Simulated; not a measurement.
# SnAs (Fm-3m): heat capacity C_V against temperature, fitted and tested on a withheld row

The database entry behind the starting cell differs from later determinations by our own check (an axis about 0.7 % short against later determinations), so it need not match the best structure at ambient conditions.

System: SnAs (Fm-3m), 1 Sn and 1 As in the cell. Cell as run: a = 4.040, b = 4.040, c = 4.040 Å, angles 60.0, 60.0, 60.0°, 2 atoms. From the study “SnAs (Fm-3m): from the cell to its phonons”.

Method: DFT PBEsol, scalar-relativistic, plane waves, PAW. Settings shared by all rows: cutoff 420 eV, 16×16×16 k-mesh, 4×4×4 q-mesh, Methfessel-Paxton occupations, smearing width 0.2 eV. The program's warnings: eigensolver not converged. The phonon runs are without spin polarisation, although the cell has an odd electron count. Spin-orbit coupling is left out, which can matter for the heavy elements here. A phonon run warned that its eigensolver left some bands unconverged in a pass. These are harmonic frequencies at zero temperature: anharmonic shifts, linewidths and thermal expansion are left out.

Harmonic thermodynamic functions per atom, from the density of states. Interpolated from a 4×4×4 q mesh.

Results; the value marked ? is withheld:

```tsv
temperature (K)	heat capacity C_V (J/mol-atom/K)
0	0.00
50	11.98
100	20.17
200	23.60
300	?
400	24.60
500	24.72
600	24.79
700	24.83
800	24.86
900	24.87
1000	24.89
```

**Question.** Fit the rows given and predict the heat capacity C_V at temperature = 300 K.

**Law.** At high temperature the harmonic heat capacity approaches 3R as C_V = 3R (1 − Θ²/20T² + b/T⁴), a parabola in 1/T², with Θ the second-moment Debye temperature. Only rows above 0.85 × 3R are used. In symbols, C_V = c0 + c1 w + c2 w², w = 10⁴/T², with heat capacity C_V in J/mol-atom/K.

**Fit.** Least squares on 8 rows gives c0 = 24.9432, c1 = -5.5545 and c2 = 0.72654.

```tsv
temperature (K)	w	computed	fit	computed − fit
200	0.25	23.60	23.600	0.000
400	0.0625	24.60	24.599	0.001
500	0.04	24.72	24.722	-0.002
600	0.027778	24.79	24.789	0.001
700	0.020408	24.83	24.830	0.000
800	0.015625	24.86	24.857	0.003
900	0.012346	24.87	24.875	-0.005
1000	0.01	24.89	24.888	0.002
```

The intercept, 24.94, stands against 3R = 24.94 J/(mol K). From the linear term, Θ = √(−20 × 10⁴ c1 / c0) = 211 K.

**Prediction.** At temperature = 300 K, w = 0.11111, so the law predicts 24.335 J/mol-atom/K. The computed value is 24.33 J/mol-atom/K, within one unit of its last digit of the prediction. The row lies between fitted rows, so this is an interpolation. The miss is of the size of the rounding of the printed values.

Run time: 13 min on 4 threads of Intel Xeon Platinum 8488C (Sapphire Rapids), shared host (DFPT phonons, PBEsol, SnAs, 2 atoms, k-mesh 16×16×16, cutoff 420 eV, q-mesh 4×4×4).

[Logs are printed without paths, hosts, clocks, repeated set-up lines and the standing remarks that a program may print on its own settings, such as how far it seeks lower states.]

[Hosts, paths, dates, database ids (printed as entryN), source tags and the programs' standing remarks are cut or masked in the printed files.]
